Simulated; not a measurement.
## H_i (bond centre, by O) in Na2WO4 (Fd-3m), charge +1

How does the lattice of Na2WO4 (Fd-3m) respond to H_i (bond centre, by O) at charge +1, and which states lie at the filling edge? The model is a cell of 56 host atoms with 1 H put in.

Program: an electronic-structure code. Level of theory: plane-wave PAW DFT, LDA; relaxation and single points of a defect supercell at fixed charge in a uniform background. Results are calculated unless marked as measured.

### Step 1. The starting structure

The cell holds 57 atoms: 16 Na, 8 W, 32 O and 1 H. Its edges and angles: a = 8.932 Å, b = 8.932 Å, c = 8.932 Å, α = 90.0°, β = 90.0°, γ = 90.0°. It derives from Na2WO4 (space group Fd-3m). Nearest the centre at fractional (0.443, 0.443, 0.443): H57 at 0.00 Å, W24 at 0.88 Å, O53 at 0.90 Å, O52 at 2.23 Å, O47 at 2.23 Å, O42 at 2.23 Å, Na9 at 2.97 Å, Na5 at 2.97 Å. The cell carries charge +1.

Known beforehand: the electronic dielectric constant, 2.87, and the static one, 6.09, from a response run on this crystal (DFPT, PBEsol) at that run's own cell.

The cell's shortest repeat is 8.9 Å.

### Step 2. Relaxation, LDA

Each atom starts 0.05 Å or so off its site in a random direction: a symmetric start keeps its symmetry, and would miss off-centre moves and Jahn–Teller distortions. Forces are taken at the zone centre alone. The cell holds 1 electron fewer than the neutral one, with a uniform background that keeps it neutral on the whole.

qp1.relax_smeared/input.yaml

```yaml
crystal:
  lattice:
    - [8.93201855, 0.0, 0.0]
    - [0.0, 8.93201855, 0.0]
    - [0.0, 0.0, 8.93201855]
  atoms:
    - { symbol: Na, position: [0.125, 0.375, 0.375] }
    - { symbol: Na, position: [0.125, 0.875, 0.875] }
    - { symbol: Na, position: [0.625, 0.375, 0.875] }
    - { symbol: Na, position: [0.625, 0.875, 0.375] }
    - { symbol: Na, position: [0.375, 0.125, 0.375] }
    - { symbol: Na, position: [0.375, 0.625, 0.875] }
    - { symbol: Na, position: [0.875, 0.125, 0.875] }
    - { symbol: Na, position: [0.875, 0.625, 0.375] }
    - { symbol: Na, position: [0.375, 0.375, 0.125] }
    - { symbol: Na, position: [0.375, 0.875, 0.625] }
    - { symbol: Na, position: [0.875, 0.375, 0.625] }
    - { symbol: Na, position: [0.875, 0.875, 0.125] }
    - { symbol: Na, position: [0.125, 0.125, 0.125] }
    - { symbol: Na, position: [0.125, 0.625, 0.625] }
    - { symbol: Na, position: [0.625, 0.125, 0.625] }
    - { symbol: Na, position: [0.625, 0.625, 0.125] }
    - { symbol: W, position: [0.25, 0.25, 0.75] }
    - { symbol: W, position: [0.25, 0.75, 0.25] }
    - { symbol: W, position: [0.75, 0.25, 0.25] }
    - { symbol: W, position: [0.75, 0.75, 0.75] }
    - { symbol: W, position: [0.0, 0.0, 0.5] }
    - { symbol: W, position: [0.0, 0.5, 0.0] }
    - { symbol: W, position: [0.5, 0.0, 0.0] }
    - { symbol: W, position: [0.5, 0.5, 0.5] }
    - { symbol: O, position: [0.36491921, 0.13508079, 0.63508079] }
    - { symbol: O, position: [0.36491921, 0.63508079, 0.13508079] }
    - { symbol: O, position: [0.86491921, 0.13508079, 0.13508079] }
    - { symbol: O, position: [0.86491921, 0.63508079, 0.63508079] }
    - { symbol: O, position: [0.13508079, 0.36491921, 0.63508079] }
    - { symbol: O, position: [0.13508079, 0.86491921, 0.13508079] }
    - { symbol: O, position: [0.63508079, 0.36491921, 0.13508079] }
    - { symbol: O, position: [0.63508079, 0.86491921, 0.63508079] }
    - { symbol: O, position: [0.13508079, 0.13508079, 0.86491921] }
    - { symbol: O, position: [0.13508079, 0.63508079, 0.36491921] }
    - { symbol: O, position: [0.63508079, 0.13508079, 0.36491921] }
    - { symbol: O, position: [0.63508079, 0.63508079, 0.86491921] }
    - { symbol: O, position: [0.36491921, 0.36491921, 0.86491921] }
    - { symbol: O, position: [0.36491921, 0.86491921, 0.36491921] }
    - { symbol: O, position: [0.86491921, 0.36491921, 0.36491921] }
    - { symbol: O, position: [0.86491921, 0.86491921, 0.86491921] }
    - { symbol: O, position: [0.38508079, 0.11491921, 0.11491921] }
    - { symbol: O, position: [0.38508079, 0.61491921, 0.61491921] }
    - { symbol: O, position: [0.88508079, 0.11491921, 0.61491921] }
    - { symbol: O, position: [0.88508079, 0.61491921, 0.11491921] }
    - { symbol: O, position: [0.11491921, 0.38508079, 0.11491921] }
    - { symbol: O, position: [0.11491921, 0.88508079, 0.61491921] }
    - { symbol: O, position: [0.61491921, 0.38508079, 0.61491921] }
    - { symbol: O, position: [0.61491921, 0.88508079, 0.11491921] }
    - { symbol: O, position: [0.11491921, 0.11491921, 0.38508079] }
    - { symbol: O, position: [0.11491921, 0.61491921, 0.88508079] }
    - { symbol: O, position: [0.61491921, 0.11491921, 0.88508079] }
    - { symbol: O, position: [0.61491921, 0.61491921, 0.38508079] }
    - { symbol: O, position: [0.38508079, 0.38508079, 0.38508079] }
    - { symbol: O, position: [0.38508079, 0.88508079, 0.88508079] }
    - { symbol: O, position: [0.88508079, 0.38508079, 0.88508079] }
    - { symbol: O, position: [0.88508079, 0.88508079, 0.38508079] }
  supercell: [1, 1, 1]
  defects:
    - { interstitial: { symbol: H, position: [0.442943, 0.442943, 0.442943] } }
total_charge: 1
basis:
  ecutwfc: 420
  xc_grid: 2
hamiltonian:
  xc: lda
kpoints:
  mp_grid: { grid: [1, 1, 1] }
scf:
  occupations: { method: fermi_dirac, width: 0.01 }
  max_iter: 100
output:
  forces: true
  charged_corrections: { epsilon: 2.87, static_epsilon: 6.09 }
relax:
  f_tol: 0.01
  max_steps: 80
  random_displacement: { amplitude: 0.05, seed: 7 }
checkpoint:
  write: "../qp1.relax_smeared.run"
  compress: false
  write_wavefunctions: true
  write_every: 100000
```

Run with:

```console
$ dft run input.yaml --threads 4 --pin off --max-ram 7536MiB --backend cpu --events-out ev --progress --plain --runs-dir out
```

Numbers of over 12 decimals in the logs are rounded to 6 here.

The log of the run:

```text
[... repeated set-up lines and file paths are left out, and long positions are rounded to six places ...]
Engine: dft, x86_64-unknown-linux-gnu
Pseudopotentials: kind: paw
Pseudopotential: Na, paw, valence charge 9, recommended cutoff 420 eV (normal), Na.paw
Pseudopotential: W, paw, valence charge 14, recommended cutoff 420 eV (normal), W.paw
Pseudopotential: O, paw, valence charge 6, recommended cutoff 420 eV (normal), O.paw
Pseudopotential: H, paw, valence charge 1, recommended cutoff 420 eV (normal), H.paw
Functional definition: SPW92
  exchange = slater_x
  correlation = pw_c
Crystal: 57 atoms, lattice volume = 712.605 Å³
Basis set: ecut = 420 eV, 13949 PW (Γ), exchange–correlation on 120×120×120 points (8 copies of the dense FFT grid, shifted against one another)
Bands: 281, of which v1, the nominal top of the filled ones, is band 224 counted from 1 (223 counted from 0)
Symmetry: 1 space group operations
k-points: 1
Non-local potential: Na, projectors of the file, l = 0: 3, l = 1: 2, l = 2: 1
Non-local potential: W, projectors of the file, l = 0: 3, l = 1: 2, l = 2: 2, l = 3: 1
Non-local potential: O, projectors of the file, l = 0: 2, l = 1: 2, l = 2: 1
Non-local potential: H, projectors of the file, l = 0: 2, l = 1: 1
PAW form: soft (Blöchl's): semilocal exchange-correlation on the pseudo side does not see the compensation charge
PAW frozen core: Na, regenerated for the run's functional, and the local potential with it (the file was generated under x = pbe(κ = 0.804, μ = 0.219515), c = pbe(β = 0.066725))
PAW frozen core: W, regenerated for the run's functional, and the local potential with it (the file was generated under x = pbe(κ = 0.804, μ = 0.219515), c = pbe(β = 0.066725))
PAW frozen core: O, regenerated for the run's functional, and the local potential with it (the file was generated under x = pbe(κ = 0.804, μ = 0.219515), c = pbe(β = 0.066725))
PAW one-centre angular grid: Na, 110 points (default); XC on 64 Gauss nodes
PAW one-centre angular grid: W, 590 points (default); XC on 64 Gauss nodes
PAW one-centre angular grid: O, 110 points (default); XC on 64 Gauss nodes
PAW one-centre angular grid: H, 110 points (default); XC on 64 Gauss nodes
Initial density: superposition of atomic densities (neutral atoms scaled as one to the charged cell's electrons: chi_scale 0, normalization atom), corrected by the library's trained network
Initial wavefunctions: pseudopotential atomic-orbital guess
Functional: x = slater, c = lda
SCF iter   1: F=—  HF=-122313.319354 eV  |F-HF|=—  |Δ(HF+E_count)|=         —  Δρ=3.38e-2  dr2=9.95e0  ethr=1.77e-3  ⟨swp⟩=6.0  Hψ=1011  notcnv=0  defer=39
preconditioner: auto → Resta (q_TF=auto, 2.525 Å⁻¹)  ε∞=3.6  [insulator: Δε(μ)=3.473 eV  Ē_g=16.129 eV  σ=0.010 eV  W_gap=1.00  n_scr=178 (ndim 8)  ℏωp=26.1 eV  f_vac=0.036  D(μ)=0.00/eV (n_scr^D=0)  ε∞_Penn≈3.6]
SCF iter   2: F=—  HF=-122311.477543 eV  |F-HF|=—  |Δ(HF+E_count)|=    1.84e0  Δρ=1.96e-2  dr2=3.29e0  ethr=1.77e-3  ⟨swp⟩=3.0  Hψ=555  notcnv=0  defer=53
SCF iter   3: F=—  HF=-122310.900965 eV  |F-HF|=—  |Δ(HF+E_count)|=   5.77e-1  Δρ=7.38e-3  dr2=6.23e-1  ethr=7.35e-4  ⟨swp⟩=3.0  Hψ=458  notcnv=0  defer=53
SCF iter   4: F=—  HF=-122310.705815 eV  |F-HF|=—  |Δ(HF+E_count)|=   1.95e-1  Δρ=5.73e-3  dr2=2.79e-1  ethr=1.39e-4  ⟨swp⟩=5.0  Hψ=764  notcnv=0  defer=52
SCF iter   5: F=—  HF=-122310.640802 eV  |F-HF|=—  |Δ(HF+E_count)|=   6.50e-2  Δρ=1.37e-3  dr2=2.15e-2  ethr=6.23e-5  ⟨swp⟩=5.0  Hψ=443  notcnv=0  defer=52
SCF iter   6: F=—  HF=-122310.635080 eV  |F-HF|=—  |Δ(HF+E_count)|=   5.72e-3  Δρ=1.31e-3  dr2=1.31e-2  ethr=4.80e-6  ⟨swp⟩=3.0  Hψ=534  notcnv=0  defer=52
SCF iter   7: F=—  HF=-122310.632792 eV  |F-HF|=—  |Δ(HF+E_count)|=   2.29e-3  Δρ=3.59e-4  dr2=8.25e-4  ethr=2.93e-6  ⟨swp⟩=4.0  Hψ=413  notcnv=0  defer=52
SCF iter   8: F=—  HF=-122310.632452 eV  |F-HF|=—  |Δ(HF+E_count)|=   3.40e-4  Δρ=1.45e-4  dr2=1.50e-4  ethr=1.84e-7  ⟨swp⟩=2.0  Hψ=510  notcnv=0  defer=52
SCF iter   9: F=—  HF=-122310.632445 eV  |F-HF|=—  |Δ(HF+E_count)|=   7.14e-6  Δρ=7.27e-5  dr2=3.77e-5  ethr=3.35e-8  ⟨swp⟩=2.0  Hψ=405  notcnv=0  defer=52
SCF iter  10: F=—  HF=-122310.632441 eV  |F-HF|=—  |Δ(HF+E_count)|=   3.83e-6  Δρ=2.52e-5  dr2=3.88e-6  ethr=8.41e-9  ⟨swp⟩=2.0  Hψ=405  notcnv=0  defer=52
SCF iter  11: F=—  HF=-122310.632442 eV  |F-HF|=—  |Δ(HF+E_count)|=   7.97e-7  Δρ=2.16e-5  dr2=3.54e-6  ethr=5.58e-10  ⟨swp⟩=4.0  Hψ=870  notcnv=0
SCF iter  12: F=-122310.632442 eV  HF=-122310.632442 eV  |F-HF|=3.27e-8  |Δ(HF+E_count)|=   4.61e-7  Δρ=5.69e-6  dr2=1.82e-7  ethr=5.58e-10  ⟨swp⟩=2.0  Hψ=830  notcnv=0
SCF 1 converged in 12 iterations: F = -122310.632442 eV  dr2 = 1.82e-7
  greatest PAW one-centre occupation: 1.000 electrons in one spin orbital (limit 2), on the W atom at site 21 (counted from 0), in its partial waves of l = 0
relax step   1: F+E_penalty+E_count = -122310.63244162 eV  Δ(F+E_penalty+E_count) = +0.000e0 eV  max|allowed force component| = 5.740e1 eV/Å  Δτ_max = 0.0000 Å  (12 SCF iters, dr2 threshold 2.50e-6 eV, accepted)
[... the SCF cycles and remarks between the steps are left out from here to the last step ...]
relax step   2: F+E_penalty+E_count = -122326.80860896 eV  Δ(F+E_penalty+E_count) = -1.618e1 eV  max|allowed force component| = 9.176e0 eV/Å  Δτ_max = 0.1999 Å  (8 SCF iters, dr2 threshold 1.00e-4 eV, accepted)
relax step   3: F+E_penalty+E_count = -122329.53971397 eV  Δ(F+E_penalty+E_count) = -2.731e0 eV  max|allowed force component| = 4.332e0 eV/Å  Δτ_max = 0.1999 Å  (7 SCF iters, dr2 threshold 1.00e-4 eV, accepted)
relax step   4: F+E_penalty+E_count = -122330.75040138 eV  Δ(F+E_penalty+E_count) = -1.211e0 eV  max|allowed force component| = 3.058e0 eV/Å  Δτ_max = 0.1947 Å  (7 SCF iters, dr2 threshold 1.00e-4 eV, accepted)
relax step   5: F+E_penalty+E_count = -122331.37758358 eV  Δ(F+E_penalty+E_count) = -6.272e-1 eV  max|allowed force component| = 3.221e0 eV/Å  Δτ_max = 0.1995 Å  (6 SCF iters, dr2 threshold 1.00e-4 eV, accepted)
relax step   6: F+E_penalty+E_count = -122332.17751599 eV  Δ(F+E_penalty+E_count) = -7.999e-1 eV  max|allowed force component| = 3.212e0 eV/Å  Δτ_max = 0.1974 Å  (6 SCF iters, dr2 threshold 1.00e-4 eV, accepted)
relax step   7: F+E_penalty+E_count = -122333.39243172 eV  Δ(F+E_penalty+E_count) = -1.215e0 eV  max|allowed force component| = 4.337e0 eV/Å  Δτ_max = 0.1990 Å  (7 SCF iters, dr2 threshold 1.00e-4 eV, accepted)
relax step   8: F+E_penalty+E_count = -122334.42023176 eV  Δ(F+E_penalty+E_count) = -1.028e0 eV  max|allowed force component| = 3.066e0 eV/Å  Δτ_max = 0.1948 Å  (6 SCF iters, dr2 threshold 1.00e-4 eV, accepted)
relax step   9: F+E_penalty+E_count = -122334.99406325 eV  Δ(F+E_penalty+E_count) = -5.738e-1 eV  max|allowed force component| = 1.842e0 eV/Å  Δτ_max = 0.1944 Å  (7 SCF iters, dr2 threshold 1.00e-4 eV, accepted)
relax step  10: F+E_penalty+E_count = -122335.23447466 eV  Δ(F+E_penalty+E_count) = -2.404e-1 eV  max|allowed force component| = 5.811e-1 eV/Å  Δτ_max = 0.2000 Å  (6 SCF iters, dr2 threshold 1.00e-4 eV, accepted)
relax step  11: F+E_penalty+E_count = -122335.38566002 eV  Δ(F+E_penalty+E_count) = -1.512e-1 eV  max|allowed force component| = 4.053e-1 eV/Å  Δτ_max = 0.1962 Å  (6 SCF iters, dr2 threshold 3.36e-5 eV, accepted)
relax step  12: F+E_penalty+E_count = -122335.45015471 eV  Δ(F+E_penalty+E_count) = -6.449e-2 eV  max|allowed force component| = 2.721e-1 eV/Å  Δτ_max = 0.1961 Å  (7 SCF iters, dr2 threshold 1.63e-5 eV, accepted)
relax step  13: F+E_penalty+E_count = -122335.47028544 eV  Δ(F+E_penalty+E_count) = -2.013e-2 eV  max|allowed force component| = 2.302e-1 eV/Å  Δτ_max = 0.0528 Å  (6 SCF iters, dr2 threshold 3.34e-5 eV, accepted)
relax step  14: F+E_penalty+E_count = -122335.47146494 eV  Δ(F+E_penalty+E_count) = -1.180e-3 eV  max|allowed force component| = 1.397e-1 eV/Å  Δτ_max = 0.0532 Å  (6 SCF iters, dr2 threshold 2.39e-5 eV, accepted)
relax step  15: F+E_penalty+E_count = -122335.47669582 eV  Δ(F+E_penalty+E_count) = -5.231e-3 eV  max|allowed force component| = 3.293e-2 eV/Å  Δτ_max = 0.0344 Å  (6 SCF iters, dr2 threshold 7.18e-6 eV, accepted)
relax step  16: F+E_penalty+E_count = -122335.47715053 eV  Δ(F+E_penalty+E_count) = -4.547e-4 eV  max|allowed force component| = 3.287e-2 eV/Å  Δτ_max = 0.0085 Å  (7 SCF iters, accepted)
relax step  17: F+E_penalty+E_count = -122335.47728688 eV  Δ(F+E_penalty+E_count) = -1.363e-4 eV  max|allowed force component| = 2.227e-2 eV/Å  Δτ_max = 0.0053 Å  (6 SCF iters, accepted)
relax step  18: F+E_penalty+E_count = -122335.47731992 eV  Δ(F+E_penalty+E_count) = -3.304e-5 eV  max|allowed force component| = 8.262e-3 eV/Å  Δτ_max = 0.0024 Å  (5 SCF iters, dr2 threshold 2.28e-7 eV, accepted)
iter 1 solved again at ethr=4.86e-11 eV; its pass at ethr=3.10e-3 eV (dr2=2.18e-7 eV) is discarded
SCF iter   1: F=—  HF=-122335.477320 eV  |F-HF|=—  |Δ(HF+E_count)|=         —  Δρ=5.91e-6  dr2=2.18e-7  ethr=4.86e-11  ⟨swp⟩=1.0  Hψ=767  notcnv=0  defer=52
SCF iter   2: F=-122335.477320 eV  HF=-122335.477320 eV  |F-HF|=3.44e-8  |Δ(HF+E_count)|=   2.73e-8  Δρ=2.84e-6  dr2=6.06e-8  ethr=2.23e-11  ⟨swp⟩=3.0  Hψ=887  notcnv=0
SCF 19 converged in 2 iterations: F = -122335.477320 eV  dr2 = 6.06e-8
relax step  19: F+E_penalty+E_count = -122335.47732000 eV  Δ(F+E_penalty+E_count) = -8.594e-8 eV  max|allowed force component| = 8.029e-3 eV/Å  Δτ_max = 0.0000 Å  (2 SCF iters, accepted)
NSCF: frozen V_eff on 1 k-points
the band table was solved once a step of the walk had ended and its energy, with any forces and stress, was formed, with the checks that follow a solve (1047 applications of the Hamiltonian). They found nothing against the state; [...]
SCF converged after 2 iterations
Free energy (F): -122335.477320 eV
Harris-Foulkes:  -122335.477320 eV  (|F-HF|=3.44e-8)
Internal energy: -122335.477320 eV  (E = F + TS)
E sigma→0 (E₀):  -122335.477320 eV
Fermi energy:    6.928644 eV
--- Per-component energies (eV) ---
  E_band       = -5618.790583
  E_kinetic    = 11098.596373
  E_local      = -38983.715651  (includes V_loc(G=0)·N_el)
  E_nonlocal   = 3514.030015
  E_hartree    = 13638.629584
  E_xc         = -5037.557690
  E_vxc        = -5671.023361  (∫ρ·V_xc dr)
  E_paw        = -75095.144893  (= ΣΔE_a)
  E_vpaw       = -2854.016220  (= ΣTr[D̂ρ^β])
  E_aug_tail   = 0.079457  (compensation charges beyond the density's cutoff)
  E_ewald      = -31478.015467
  E_core_change = 7.620952  (= ΣΔE_core)
  E_smearing   = -0.000000  (= −TS)
  E_closure    = 0.000000  (closes the sum)
  E_deformation_potential = 15.144773  (in the stress; not in F)
  Σ components = -122335.477320   (vs F -122335.477320, Δ=0.00e0)
--- Forces (eV/Å), atoms counted from 1 ---
  atom   1  Na    -0.00176068     0.00053294    -0.00041838
  atom   2  Na    -0.00004476     0.00076817     0.00052365
  [... 2 atoms left out ...]
  atom   5  Na     0.00027841    -0.00131557     0.00047383
  [... 3 atoms left out ...]
  atom   9  Na    -0.00017604    -0.00009887    -0.00111556
  [... 14 atoms left out ...]
  atom  24  W     -0.00350588    -0.00188540    -0.00263609
  atom  25  O      0.00233522    -0.00046035    -0.00183507
  [... 16 atoms left out ...]
  atom  42  O      0.00504150    -0.00237466    -0.00303674
  [... 4 atoms left out ...]
  atom  47  O     -0.00159326     0.00460217    -0.00172820
  [... 4 atoms left out ...]
  atom  52  O     -0.00356555    -0.00416751     0.00506438
  atom  53  O      0.00411153     0.00803097     0.00008243
  [... 3 atoms left out ...]
  atom  57  H      0.00087880    -0.00053067     0.00312508
  max |Σ_I F_I| component: 8.55e-5 eV/Å
--- Charged-cell corrections in eV (Makov–Payne, q = +1.000 e, ε = 6.090) ---
  F (periodic)     = -122335.477320  (uncorrected; the corrections below are reported, never added to it)
  E_corr1          = +0.375543  (monopole, q²α_M/2εL)
  F Makov-Payne    = -122335.101777  (F + E_corr1; no measured alignment; for a localised charge, not one spread in a band: unchecked)
  no potential alignment in this run, which stands beside a crystal: run the host's input off dft write-host-input, and read the two finished runs by dft place-levels (neither reads a slab, a wire or a sheet, whose cell leaves a vacuum)
--- Band table (eV) ---
  k-point 0: bands = ["-68.7661", "-68.3749", "-68.0471", "-68.0244", [... 273 left out ...] "15.0269", "15.1313", "15.1708", "15.1752"]
--- Relaxed structure (19 steps of the walk, 19 accepted, 0 SCFs on fresh bases) ---
  F+E_penalty+E_count = -122335.47732000 eV   max|allowed force component| = 8.029e-3 eV/Å
  atoms:
    - { symbol: Na, position: [0.115604, 0.373870, 0.372384] }
    - { symbol: Na, position: [0.126419, 0.875447, 0.874458] }
    [... 2 atoms left out ...]
    - { symbol: Na, position: [0.375562, 0.097043, 0.348050] }
    [... 3 atoms left out ...]
    - { symbol: Na, position: [0.373159, 0.372818, 0.122596] }
    [... 14 atoms left out ...]
    - { symbol: W, position: [0.506104, 0.505793, 0.506505] }
    - { symbol: O, position: [0.366548, 0.164065, 0.610138] }
    [... 16 atoms left out ...]
    - { symbol: O, position: [0.392653, 0.621396, 0.617688] }
    [... 4 atoms left out ...]
    - { symbol: O, position: [0.621992, 0.399487, 0.623289] }
    [... 4 atoms left out ...]
    - { symbol: O, position: [0.614016, 0.614045, 0.382922] }
    - { symbol: O, position: [0.384564, 0.363145, 0.412464] }
    [... 3 atoms left out ...]
    - { symbol: H, position: [0.374032, 0.276895, 0.497129] }
```

Run time: 56 s. Hardware: 4 threads of Intel Xeon Platinum 8488C (Sapphire Rapids), shared host; peak memory 0.96 GiB; 3.1 min of CPU time.

Step by step:

| step | energy less that of the first step (eV) | largest force component (eV/Å) |
| --- | --- | --- |
| 1 | 0.0000 | 57.3954 |
| 2 | -16.1762 | 9.1764 |
| 3 | -18.9073 | 4.3318 |
| 4 | -20.1180 | 3.0579 |
| 5 | -20.7451 | 3.2214 |
| 6 | -21.5451 | 3.2121 |
| 7 | -22.7600 | 4.3368 |
| 8 | -23.7878 | 3.0657 |
| 9 | -24.3616 | 1.8420 |
| 10 | -24.6020 | 0.5811 |
| 11 | -24.7532 | 0.4053 |
| 12 | -24.8177 | 0.2721 |
| 13 | -24.8378 | 0.2302 |
| 14 | -24.8390 | 0.1397 |
| 15 | -24.8443 | 0.0329 |
| 16 | -24.8447 | 0.0329 |
| 17 | -24.8448 | 0.0223 |
| 18 | -24.8449 | 0.0083 |
| 19 | -24.8449 | 0.0080 |

The atoms that moved most (Å, from the sites as typed, ahead of the random displacement, the mean shift of all atoms taken out):

| atom | dx | dy | dz | length |
| --- | --- | --- | --- | --- |
| H57 | -0.620 | -1.476 | 0.486 | 1.673 |
| O25 | 0.010 | 0.266 | -0.220 | 0.346 |
| Na5 | 0.001 | -0.242 | -0.238 | 0.340 |
| O53 | -0.009 | -0.189 | 0.247 | 0.311 |
| O47 | 0.059 | 0.136 | 0.077 | 0.167 |
| O29 | -0.020 | 0.112 | 0.050 | 0.124 |
| O38 | 0.054 | -0.094 | 0.015 | 0.109 |
| O41 | -0.026 | 0.035 | -0.098 | 0.107 |

The largest force component ends at 0.0080 eV/Å, within the tolerance of 0.01 eV/Å. The energy fell by 24.84 eV, counted from the randomly displaced start.

Neighbours of H57 at the end:

| atom | distance (Å) |
| --- | --- |
| O53 | 1.084 |
| O25 | 1.428 |
| Na5 | 2.087 |
| W24 | 2.362 |
| W17 | 2.507 |
| O29 | 2.656 |
| Na1 | 2.706 |
| O47 | 2.716 |

[end of part 1 of 2]

[Logs are printed without paths, hosts, clocks, repeated set-up lines and the standing remarks that a program may print on its own settings, such as how far it seeks lower states.]

[Hosts, paths, dates, database ids (printed as entryN), source tags and the programs' standing remarks are cut or masked in the printed files.]

[A defect's name tells the site on which it was built; relaxed atoms can leave that site.]

[For some hosts the program warned that the k-mesh of the response run may be too coarse for force constants and the static dielectric constant; such warnings are not shown here.]
